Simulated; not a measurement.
# Collinear magnetic orders of Eu2O3

Aim: find out whether Eu2O3 carries moments, and which collinear order costs least.

Program: an electronic-structure code. Level of theory: PBEsol with U = 6 eV on Eu f; plane-wave spin-polarised DFT, collinear, default PAW files, self-consistent single point. Results are calculated unless marked as measured.

## Step 1: The starting structure

Symmetry: P-3m1, No. 164, trigonal system. The conventional cell has a = 3.788 Å, b = 3.788 Å, c = 5.821 Å, α = 90.00°, β = 90.00°, γ = 120.00°. Eu has 7 O at 2.27 to 2.60 Å nearest. O has 6 Eu at 2.60 Å nearest. O has 4 Eu at 2.27 to 2.38 Å nearest. Farther neighbours and most contacts between anions are not listed.

## Step 2: Order 1, typed as ferro ++

A self-consistent run from these starting moments shows which magnetic state they lead to.

All moments start parallel, the simplest order.

input.yaml reads:

```yaml
crystal:
  lattice:
    - [3.7882997899, 0.0, 0.0]
    - [-1.8941498949, 3.2807638552, 0.0]
    - [0.0, 0.0, 5.82083711]
  atoms:
    - { symbol: Eu, position: [0.66666667, 0.33333333, 0.75755591], spin: 7.0 }
    - { symbol: Eu, position: [0.33333333, 0.66666667, 0.24244409], spin: 7.0 }
    - { symbol: O, position: [0.0, 0.0, 0.0] }
    - { symbol: O, position: [0.66666667, 0.33333333, 0.34889643] }
    - { symbol: O, position: [0.33333333, 0.66666667, 0.65110357] }
magnetization:
  spin_polarized: true
kpoints:
  mp_grid: { grid: [8, 8, 6] }
hamiltonian:
  xc: pbesol
  hubbard:
    sites: [{ species: Eu, l: f, u_eff: 6.0 }]
    projectors: ortho-atomic
scf:
  occupations: { method: fermi_dirac, width: 0.05 }
  lower_state_search: "off"
checkpoint:
  write: ground.run
  compress: false
  write_wavefunctions: false
  write_every: 100000
```

The run is started by

```sh
$ dft run input.yaml --threads 4 --pin off --max-ram 8192MiB --backend cpu --events-out ev --progress --plain --runs-dir out
```

Numbers of over 12 decimals in the logs are rounded to 6 here.

What it wrote:

```text
Engine: dft, aarch64-unknown-linux-gnu
Pseudopotentials: kind: paw
Pseudopotential: Eu, paw, valence charge 17, recommended cutoff 420 eV (normal), Eu.paw
Pseudopotential: O, paw, valence charge 6, recommended cutoff 420 eV (normal), O.paw
Functional definition: PBEsol
  exchange = pbesol_x
  correlation = pbesol_c
Crystal: 5 atoms, lattice volume = 72.344 Å³
Basis set: ecut = 420 eV, 1423 PW (Γ)
Bands: 40, of which v1, the nominal top of the filled ones, is band 26 counted from 1 (25 counted from 0)
Symmetry: 12 space group operations
Space group: P-3m1 (ITA 164), of the structure as read, at distance tolerance 4.2e-5 Å
Magnetic group: BNS 164.85 (UNI 1315), of the structure as read, at distance tolerance 4.2e-5 Å
k-points: 50 of 384
Non-local potential: Eu, projectors of the file, l = 0: 3, l = 1: 2, l = 2: 2, l = 3: 3
Non-local potential: O, projectors of the file, l = 0: 2, l = 1: 2, l = 2: 1
PAW form: soft (Blöchl's): semilocal exchange-correlation on the pseudo side does not see the compensation charge
PAW frozen core: Eu, regenerated for the run's functional, and the local potential with it (the file was generated under x = pbe(κ = 0.804, μ = 0.219515), c = pbe(β = 0.066725))
PAW frozen core: O, regenerated for the run's functional, and the local potential with it (the file was generated under x = pbe(κ = 0.804, μ = 0.219515), c = pbe(β = 0.066725))
PAW one-centre angular grid: Eu, 590 points (default); XC on 64 Gauss nodes
PAW one-centre angular grid: O, 110 points (default); XC on 64 Gauss nodes
Initial density: superposition of atomic densities (chi_scale 0.1, normalization cell)
Starting moments: Σ|m| = 14 μB on 2 of 5 sites
Initial wavefunctions: pseudopotential atomic-orbital guess
Functional: x = pbesol(κ = 0.804, μ = 0.123457), c = pbesol(β = 0.046)
SCF iter   1: F=—  HF=-19013.534729 eV  |F-HF|=—  |Δ(HF+E_count)|=         —  Δρ=2.72e-1 (↑2.22e-1 ↓2.72e-1)  dr2=2.03e1  dr2_m=3.69e1  M=12.000 μB ∫|m|=12.867 μB  β_m=1.00  ethr=3.10e-3  ⟨swp⟩=6.0  Hψ=14866  notcnv=0  defer=2
preconditioner: auto → Kerker (q_TF=auto, 2.582 Å⁻¹)  [metal: Δε(μ)=0.007 eV  Ē_g=14.907 eV  σ=0.050 eV  W_gap=0.03  n_scr=22 (ndim 8)  ℏωp=30.2 eV  f_vac=0.000  D(μ)=11.96/eV (n_scr^D=196)]
spin=Collinear: Kerker preconditioning applied to the charge; magnetization (m = ρ↑ − ρ↓) channel mixes plain (no charge-response kernel on spin).
SCF iter   2: F=—  HF=-19000.667295 eV  |F-HF|=—  |Δ(HF+E_count)|=    1.29e1  Δρ=6.58e-2 (↑6.58e-2 ↓5.16e-2)  dr2=2.78e0  dr2_m=1.83e0  M=12.000 μB ∫|m|=14.001 μB  β_m=1.00  ethr=3.10e-3  ⟨swp⟩=3.0  Hψ=10684  notcnv=0  defer=205
SCF iter   3: F=—  HF=-19004.473336 eV  |F-HF|=—  |Δ(HF+E_count)|=    3.81e0  Δρ=2.89e-2 (↑2.89e-2 ↓1.75e-2)  dr2=1.73e0  dr2_m=8.84e-2  M=12.000 μB ∫|m|=13.479 μB  β_m=0.30  ethr=3.10e-3  ⟨swp⟩=3.5  Hψ=9849  notcnv=0  defer=186
SCF iter   4: F=—  HF=-19009.700314 eV  |F-HF|=—  |Δ(HF+E_count)|=    5.23e0  Δρ=2.07e-2 (↑2.07e-2 ↓1.63e-2)  dr2=4.38e-1  dr2_m=9.59e-2  M=12.000 μB ∫|m|=13.430 μB  β_m=0.30  ethr=3.10e-3  ⟨swp⟩=2.7  Hψ=7654  notcnv=0  defer=186
SCF iter   5: F=—  HF=-19013.679348 eV  |F-HF|=—  |Δ(HF+E_count)|=    3.98e0  Δρ=2.33e-2 (↑2.33e-2 ↓1.38e-2)  dr2=8.66e-1  dr2_m=3.59e-2  M=12.000 μB ∫|m|=13.927 μB  β_m=1.00  ethr=8.43e-4  ⟨swp⟩=3.9  Hψ=9316  notcnv=0  defer=184
SCF iter   6: F=—  HF=-19015.124326 eV  |F-HF|=—  |Δ(HF+E_count)|=    1.44e0  Δρ=2.13e-2 (↑2.13e-2 ↓7.49e-3)  dr2=1.82e-1  dr2_m=1.25e-1  M=12.000 μB ∫|m|=13.184 μB  β_m=0.30  ethr=8.43e-4  ⟨swp⟩=3.0  Hψ=8991  notcnv=0  defer=184
SCF iter   7: F=—  HF=-19015.896852 eV  |F-HF|=—  |Δ(HF+E_count)|=   7.73e-1  Δρ=2.86e-2 (↑2.86e-2 ↓5.25e-3)  dr2=4.43e-1  dr2_m=1.76e-1  M=12.000 μB ∫|m|=12.918 μB  β_m=0.30  ethr=3.51e-4  ⟨swp⟩=2.5  Hψ=7014  notcnv=0  defer=184
SCF iter   8: F=—  HF=-19016.301482 eV  |F-HF|=—  |Δ(HF+E_count)|=   4.05e-1  Δρ=1.67e-2 (↑1.67e-2 ↓5.83e-3)  dr2=1.21e-1  dr2_m=7.88e-2  M=12.000 μB ∫|m|=12.887 μB  β_m=0.30  ethr=3.51e-4  ⟨swp⟩=4.0  Hψ=9641  notcnv=0  defer=184
SCF iter   9: F=—  HF=-19016.560284 eV  |F-HF|=—  |Δ(HF+E_count)|=   2.59e-1  Δρ=1.96e-2 (↑1.96e-2 ↓3.94e-3)  dr2=2.15e-1  dr2_m=8.68e-2  M=12.000 μB ∫|m|=12.734 μB  β_m=0.30  ethr=2.33e-4  ⟨swp⟩=2.1  Hψ=5378  notcnv=0  defer=182
SCF iter  10: F=—  HF=-19016.725216 eV  |F-HF|=—  |Δ(HF+E_count)|=   1.65e-1  Δρ=1.91e-2 (↑1.91e-2 ↓2.65e-3)  dr2=2.43e-1  dr2_m=7.15e-2  M=12.000 μB ∫|m|=12.634 μB  β_m=0.30  ethr=2.33e-4  ⟨swp⟩=2.3  Hψ=4857  notcnv=0  defer=182
[...]
spin-set hold released at iteration 14 (site moments contracting): the magnetisation degrees of freedom join the quasi-Newton model from the next iteration; the mixer history was flushed
SCF iter  15: F=—  HF=-19016.865502 eV  |F-HF|=—  |Δ(HF+E_count)|=   1.30e-2  Δρ=3.08e-3 (↑3.08e-3 ↓2.38e-3)  dr2=6.29e-4  dr2_m=4.88e-3  M=12.000 μB ∫|m|=12.531 μB  β_m=0.65  ethr=3.14e-6  ⟨swp⟩=1.6  Hψ=5065  notcnv=0  defer=194
SCF iter  16: F=—  HF=-19016.885654 eV  |F-HF|=—  |Δ(HF+E_count)|=   2.02e-2  Δρ=2.29e-3 (↑2.29e-3 ↓1.56e-3)  dr2=1.31e-3  dr2_m=2.23e-3  M=12.000 μB ∫|m|=12.471 μB  β_m=0.82  ethr=1.21e-6  ⟨swp⟩=2.5  Hψ=7946  notcnv=0  defer=194
SCF iter  17: F=—  HF=-19016.893402 eV  |F-HF|=—  |Δ(HF+E_count)|=   7.75e-3  Δρ=1.88e-3 (↑1.88e-3 ↓3.29e-4)  dr2=3.14e-3  dr2_m=5.22e-4  M=12.000 μB ∫|m|=12.421 μB  β_m=0.83  ethr=1.21e-6  ⟨swp⟩=2.0  Hψ=6520  notcnv=0  defer=194
SCF iter  18: F=—  HF=-19016.893938 eV  |F-HF|=—  |Δ(HF+E_count)|=   5.36e-4  Δρ=4.04e-4 (↑4.04e-4 ↓2.44e-4)  dr2=1.02e-4  dr2_m=4.74e-5  M=12.000 μB ∫|m|=12.407 μB  β_m=0.91  ethr=1.21e-6  ⟨swp⟩=2.5  Hψ=7869  notcnv=0  defer=195
SCF iter  19: F=—  HF=-19016.894291 eV  |F-HF|=—  |Δ(HF+E_count)|=   3.53e-4  Δρ=3.38e-4 (↑3.38e-4 ↓2.07e-4)  dr2=1.05e-4  dr2_m=1.27e-5  M=12.000 μB ∫|m|=12.403 μB  β_m=0.95  ethr=1.97e-7  ⟨swp⟩=2.0  Hψ=7351  notcnv=0  defer=195
SCF iter  20: F=—  HF=-19016.894468 eV  |F-HF|=—  |Δ(HF+E_count)|=   1.77e-4  Δρ=1.79e-4 (↑1.79e-4 ↓7.93e-5)  dr2=3.32e-5  dr2_m=4.81e-6  M=12.000 μB ∫|m|=12.401 μB  β_m=0.97  ethr=1.97e-7  ⟨swp⟩=2.0  Hψ=6638  notcnv=0  defer=195
SCF iter  21: F=—  HF=-19016.894531 eV  |F-HF|=—  |Δ(HF+E_count)|=   6.30e-5  Δρ=1.40e-4 (↑1.40e-4 ↓1.27e-4)  dr2=3.50e-5  dr2_m=5.95e-7  M=12.000 μB ∫|m|=12.402 μB  β_m=0.89  ethr=6.39e-8  ⟨swp⟩=2.0  Hψ=6512  notcnv=0  defer=195
SCF iter  22: F=—  HF=-19016.894532 eV  |F-HF|=—  |Δ(HF+E_count)|=   7.75e-7  Δρ=4.17e-5 (↑4.04e-5 ↓4.17e-5)  dr2=4.89e-6  dr2_m=6.76e-8  M=12.000 μB ∫|m|=12.402 μB  β_m=0.90  ethr=6.39e-8  ⟨swp⟩=2.1  Hψ=5981  notcnv=0  defer=195
SCF iter  23: F=—  HF=-19016.894532 eV  |F-HF|=—  |Δ(HF+E_count)|=   9.13e-8  Δρ=9.79e-6 (↑9.29e-6 ↓9.79e-6)  dr2=4.66e-7  dr2_m=6.35e-9  M=12.000 μB ∫|m|=12.402 μB  β_m=0.95  ethr=9.41e-9  ⟨swp⟩=2.4  Hψ=5647  notcnv=0  defer=195
SCF iter  24: F=-19016.894532 eV  HF=-19016.894532 eV  |F-HF|=1.56e-8  |Δ(HF+E_count)|=   5.65e-9  Δρ=4.81e-6 (↑4.81e-6 ↓2.96e-6)  dr2=5.65e-8  dr2_m=3.62e-9  M=12.000 μB ∫|m|=12.402 μB  ethr=1.92e-10  ⟨swp⟩=1.7  Hψ=10921  notcnv=0
SCF 1 converged in 24 iterations: F = -19016.894532 eV  dr2 = 5.65e-8
  greatest PAW one-centre occupation: 1.000 electrons in one spin orbital (limit 2), on the Eu atom at site 1 (counted from 0), in its partial waves of l = 0
SCF converged after 24 iterations
Magnetization: 12.0000 μB (32.0000 up, 20.0000 down)
Absolute magnetization: 12.4024 μB (∫|ρ↑−ρ↓|, with the PAW one-centre terms)
Spin contamination: 0.0493 ħ² per cell (⟨S²⟩ above its minimum at these occupations)
Per-site moments (μB) at R_I (Å): [(5.870872, 0.937718), (5.870872, 0.937718), (-0.072933, 1.073713), (-0.059233, 0.937718), (-0.059233, 0.937718)]
Free energy (F): -19016.894532 eV
Harris-Foulkes:  -19016.894532 eV  (|F-HF|=1.56e-8)
Internal energy: -19016.894532 eV  (E = F + TS)
E sigma→0 (E₀):  -19016.894532 eV
Entropy (-TS):   -0.000000 eV (-0.000 meV/atom)
Fermi energy:    12.067353 eV
--- Per-component energies (eV) ---
  E_band       = 40.392705
  E_kinetic    = 1266.070875
  E_local      = -4116.096147  (includes V_loc(G=0)·N_el)
  E_nonlocal   = 1003.676589
  E_hartree    = 1561.532209
  E_xc         = -592.895410
  E_vxc        = -713.898199  (∫ρ·V_xc dr)
  E_hubbard    = 0.881266  (on-site DFT+U / exact-exchange correction)
  E_vhub       = -35.094752  (the Hubbard potential's part of the band-sum identity)
  E_paw        = -12982.304729  (= ΣΔE_a)
  E_vpaw       = -487.333968  (= ΣTr[D̂ρ^β])
  E_aug_tail   = 0.007266  (compensation charges beyond the density's cutoff)
  E_ewald      = -5159.045977
  E_core_change = 1.279526  (= ΣΔE_core)
  E_smearing   = -0.000000  (= −TS)
  E_closure    = 0.000000  (closes the sum)
  Σ components = -19016.894532   (vs F -19016.894532, Δ=0.00e0)
Occupation matrices written to <dir>
```

Elapsed: 10 s, on 4 threads of Arm Neoverse V1, shared host; peak memory 0.55 GiB; 36 s of CPU time.

Site moment by atom:

| atom | site moment (μB) |
| --- | --- |
| Eu1 | 5.87 |
| Eu2 | 5.87 |
| O3 | -0.07 |
| O4 | -0.06 |
| O5 | -0.06 |

The run ends ferromagnetic, with moments up to 5.87 μB.

## Step 3: Run 2 (antiferro +−)

Opposed moments come next; the k mesh has the same density, so that energies compare.

Changes to input.yaml since step 2:

```diff
@@ -7,3 +7,3 @@
     - { symbol: Eu, position: [0.66666667, 0.33333333, 0.75755591], spin: 7.0 }
-    - { symbol: Eu, position: [0.33333333, 0.66666667, 0.24244409], spin: 7.0 }
+    - { symbol: Eu, position: [0.33333333, 0.66666667, 0.24244409], spin: -7.0 }
     - { symbol: O, position: [0.0, 0.0, 0.0] }
```

What it wrote:

```text
[...]
Crystal: 5 atoms, lattice volume = 72.344 Å³
Basis set: ecut = 420 eV, 1423 PW (Γ)
Bands: 40, of which v1, the nominal top of the filled ones, is band 26 counted from 1 (25 counted from 0)
Symmetry: 6 space group operations
[...]
k-points: 50 of 384 (time reversal used)
[...]
Starting moments: Σ|m| = 14 μB on 2 of 5 sites
Starting magnetic order: antiferromagnet; an inversion exchanges its spin sublattices: spin-degenerate at every k-point
[...]
SCF iter   1: F=—  HF=-19013.768019 eV  |F-HF|=—  |Δ(HF+E_count)|=         —  Δρ=2.48e-1 (↑2.48e-1 ↓2.48e-1)  dr2=2.05e1  dr2_m=3.67e1  M=-0.000 μB ∫|m|=12.575 μB  β_m=1.00  ethr=3.10e-3  ⟨swp⟩=5.9  Hψ=13881  notcnv=0  defer=116
[...]
SCF iter   2: F=—  HF=-19000.745505 eV  |F-HF|=—  |Δ(HF+E_count)|=    1.30e1  Δρ=5.10e-2 (↑5.10e-2 ↓5.10e-2)  dr2=3.25e0  dr2_m=1.17e0  M=0.000 μB ∫|m|=13.152 μB  β_m=1.00  ethr=3.10e-3  ⟨swp⟩=3.0  Hψ=11152  notcnv=0  defer=770
[...]
spin=Collinear: Resta preconditioning applied to the charge; magnetization (m = ρ↑ − ρ↓) channel mixes plain (no charge-response kernel on spin).
SCF iter   3: F=—  HF=-19004.740192 eV  |F-HF|=—  |Δ(HF+E_count)|=    3.99e0  Δρ=2.41e-2 (↑2.41e-2 ↓2.41e-2)  dr2=1.63e0  dr2_m=8.56e-2  M=-0.000 μB ∫|m|=12.832 μB  β_m=0.30  ethr=3.10e-3  ⟨swp⟩=3.5  Hψ=7714  notcnv=0  defer=892
[...]
SCF iter  21: F=-19016.893449 eV  HF=-19016.893449 eV  |F-HF|=3.24e-8  |Δ(HF+E_count)|=   1.16e-6  Δρ=4.74e-6 (↑4.73e-6 ↓4.74e-6)  dr2=7.15e-8  dr2_m=4.44e-9  M=0.000 μB ∫|m|=12.283 μB  ethr=1.92e-10  ⟨swp⟩=2.3  Hψ=12395  notcnv=0
SCF 1 converged in 21 iterations: F = -19016.893449 eV  dr2 = 7.15e-8
[...]
SCF converged after 21 iterations
Magnetization: 0.0000 μB (26.0000 up, 26.0000 down)
Absolute magnetization: 12.2837 μB (∫|ρ↑−ρ↓|, with the PAW one-centre terms)
[...]
Per-site moments (μB) at R_I (Å): [(5.870351, 0.937718), (-5.870351, 0.937718), (-5.768003419014961e-8, 1.073713), (0.031159, 0.937718), (-0.031159, 0.937718)]
Free energy (F): -19016.893449 eV
[...]
Internal energy: -19016.893449 eV  (E = F + TS)
E sigma→0 (E₀):  -19016.893449 eV
Entropy (-TS):   -0.000000 eV (-0.000 meV/atom)
Fermi energy:    12.035470 eV
[...]
Occupation matrices written to <dir>
```

Run time: 15 s. Hardware: 4 threads; peak memory 0.54 GiB.

Site moment by atom:

```
atom  site moment (μB)
 Eu1              5.87
 Eu2             -5.87
  O3              0.00
  O4              0.03
  O5             -0.03
```

The run ends antiferromagnetic, with moments up to 5.87 μB, 0.217 meV an atom above the first run in free energy.

## Step 4: Start 3: antiferro q=(0,1/2,1/2) +−+−

Wavevectors q are in fractions of the reciprocal vectors of the first cell as typed.

This order needs a doubled cell of 10 atoms.

input.yaml, the sections that differ from step 3:

```yaml
crystal:
  lattice:
    - [3.7882997899, 0.0, 0.0]
    - [-3.7882997898, 6.5615277104, 0.0]
    - [-1.8941498949, 3.2807638552, 5.82083711]
  atoms:
    - { symbol: Eu, position: [0.66666667, 0.78788871, 0.75755591], spin: 7.0 }
    - { symbol: Eu, position: [0.66666667, 0.28788871, 0.75755591], spin: -7.0 }
    - { symbol: Eu, position: [0.33333333, 0.21211129, 0.24244409], spin: 7.0 }
    - { symbol: Eu, position: [0.33333333, 0.71211129, 0.24244409], spin: -7.0 }
    - { symbol: O, position: [0.0, 0.0, 0.0] }
    - { symbol: O, position: [0.0, 0.5, 0.0] }
    - { symbol: O, position: [0.66666667, 0.99221845, 0.34889643] }
    - { symbol: O, position: [0.66666667, 0.49221845, 0.34889643] }
    - { symbol: O, position: [0.33333333, 0.00778155, 0.65110357] }
    - { symbol: O, position: [0.33333333, 0.50778155, 0.65110357] }
kpoints:
  mp_grid: { grid: [10, 5, 10] }
# magnetization, hamiltonian, scf, checkpoint: as in step 3
```

What it wrote:

```text
[...]
Crystal: 10 atoms, lattice volume = 144.689 Å³
Basis set: ecut = 420 eV, 2847 PW (Γ)
Bands: 80, of which v1, the nominal top of the filled ones, is band 52 counted from 1 (51 counted from 0)
Symmetry: 4 space group operations
[...]
k-points: 141 of 500
[...]
Starting moments: Σ|m| = 28 μB on 4 of 10 sites
[...]
Free energy (F): -38033.781964 eV
[...]
Internal energy: -38033.781964 eV  (E = F + TS)
E sigma→0 (E₀):  -38033.781964 eV
Entropy (-TS):   -0.000000 eV (-0.000 meV/atom)
Fermi energy:    12.029230 eV
[...]
Occupation matrices written to <dir>
[key lines of the parts left out:]
SCF converged after 33 iterations
Magnetization: 0.0000 μB (52.0000 up, 52.0000 down)
```

Run time: 89 s. Hardware: 4 threads; peak memory 2.5 GiB.

Site moment by atom:

```csv
atom,site moment (μB)
Eu1,5.87
Eu2,-5.87
Eu3,5.87
Eu4,-5.87
O5,0.02
O6,-0.02
O7,-0.02
O8,0.02
O9,-0.02
O10,0.02
```

The run ends antiferromagnetic, with moments up to 5.87 μB, 0.710 meV an atom above the first run in free energy.

[end of part 1 of 2]

[Logs and program files are shortened in this print: banners, set-up blocks, solver, clock and traceback lines can be left out without a mark of their own.]

[Logs are printed without paths, hosts, clocks, repeated set-up lines and the standing remarks that a program may print on its own settings, such as how far it seeks lower states.]

[Hosts, paths, dates, database ids (printed as entryN), source tags and the programs' standing remarks are cut or masked in the printed files.]

[Where a cell is said to come from a database of computed structures, the database is the Materials Project.]
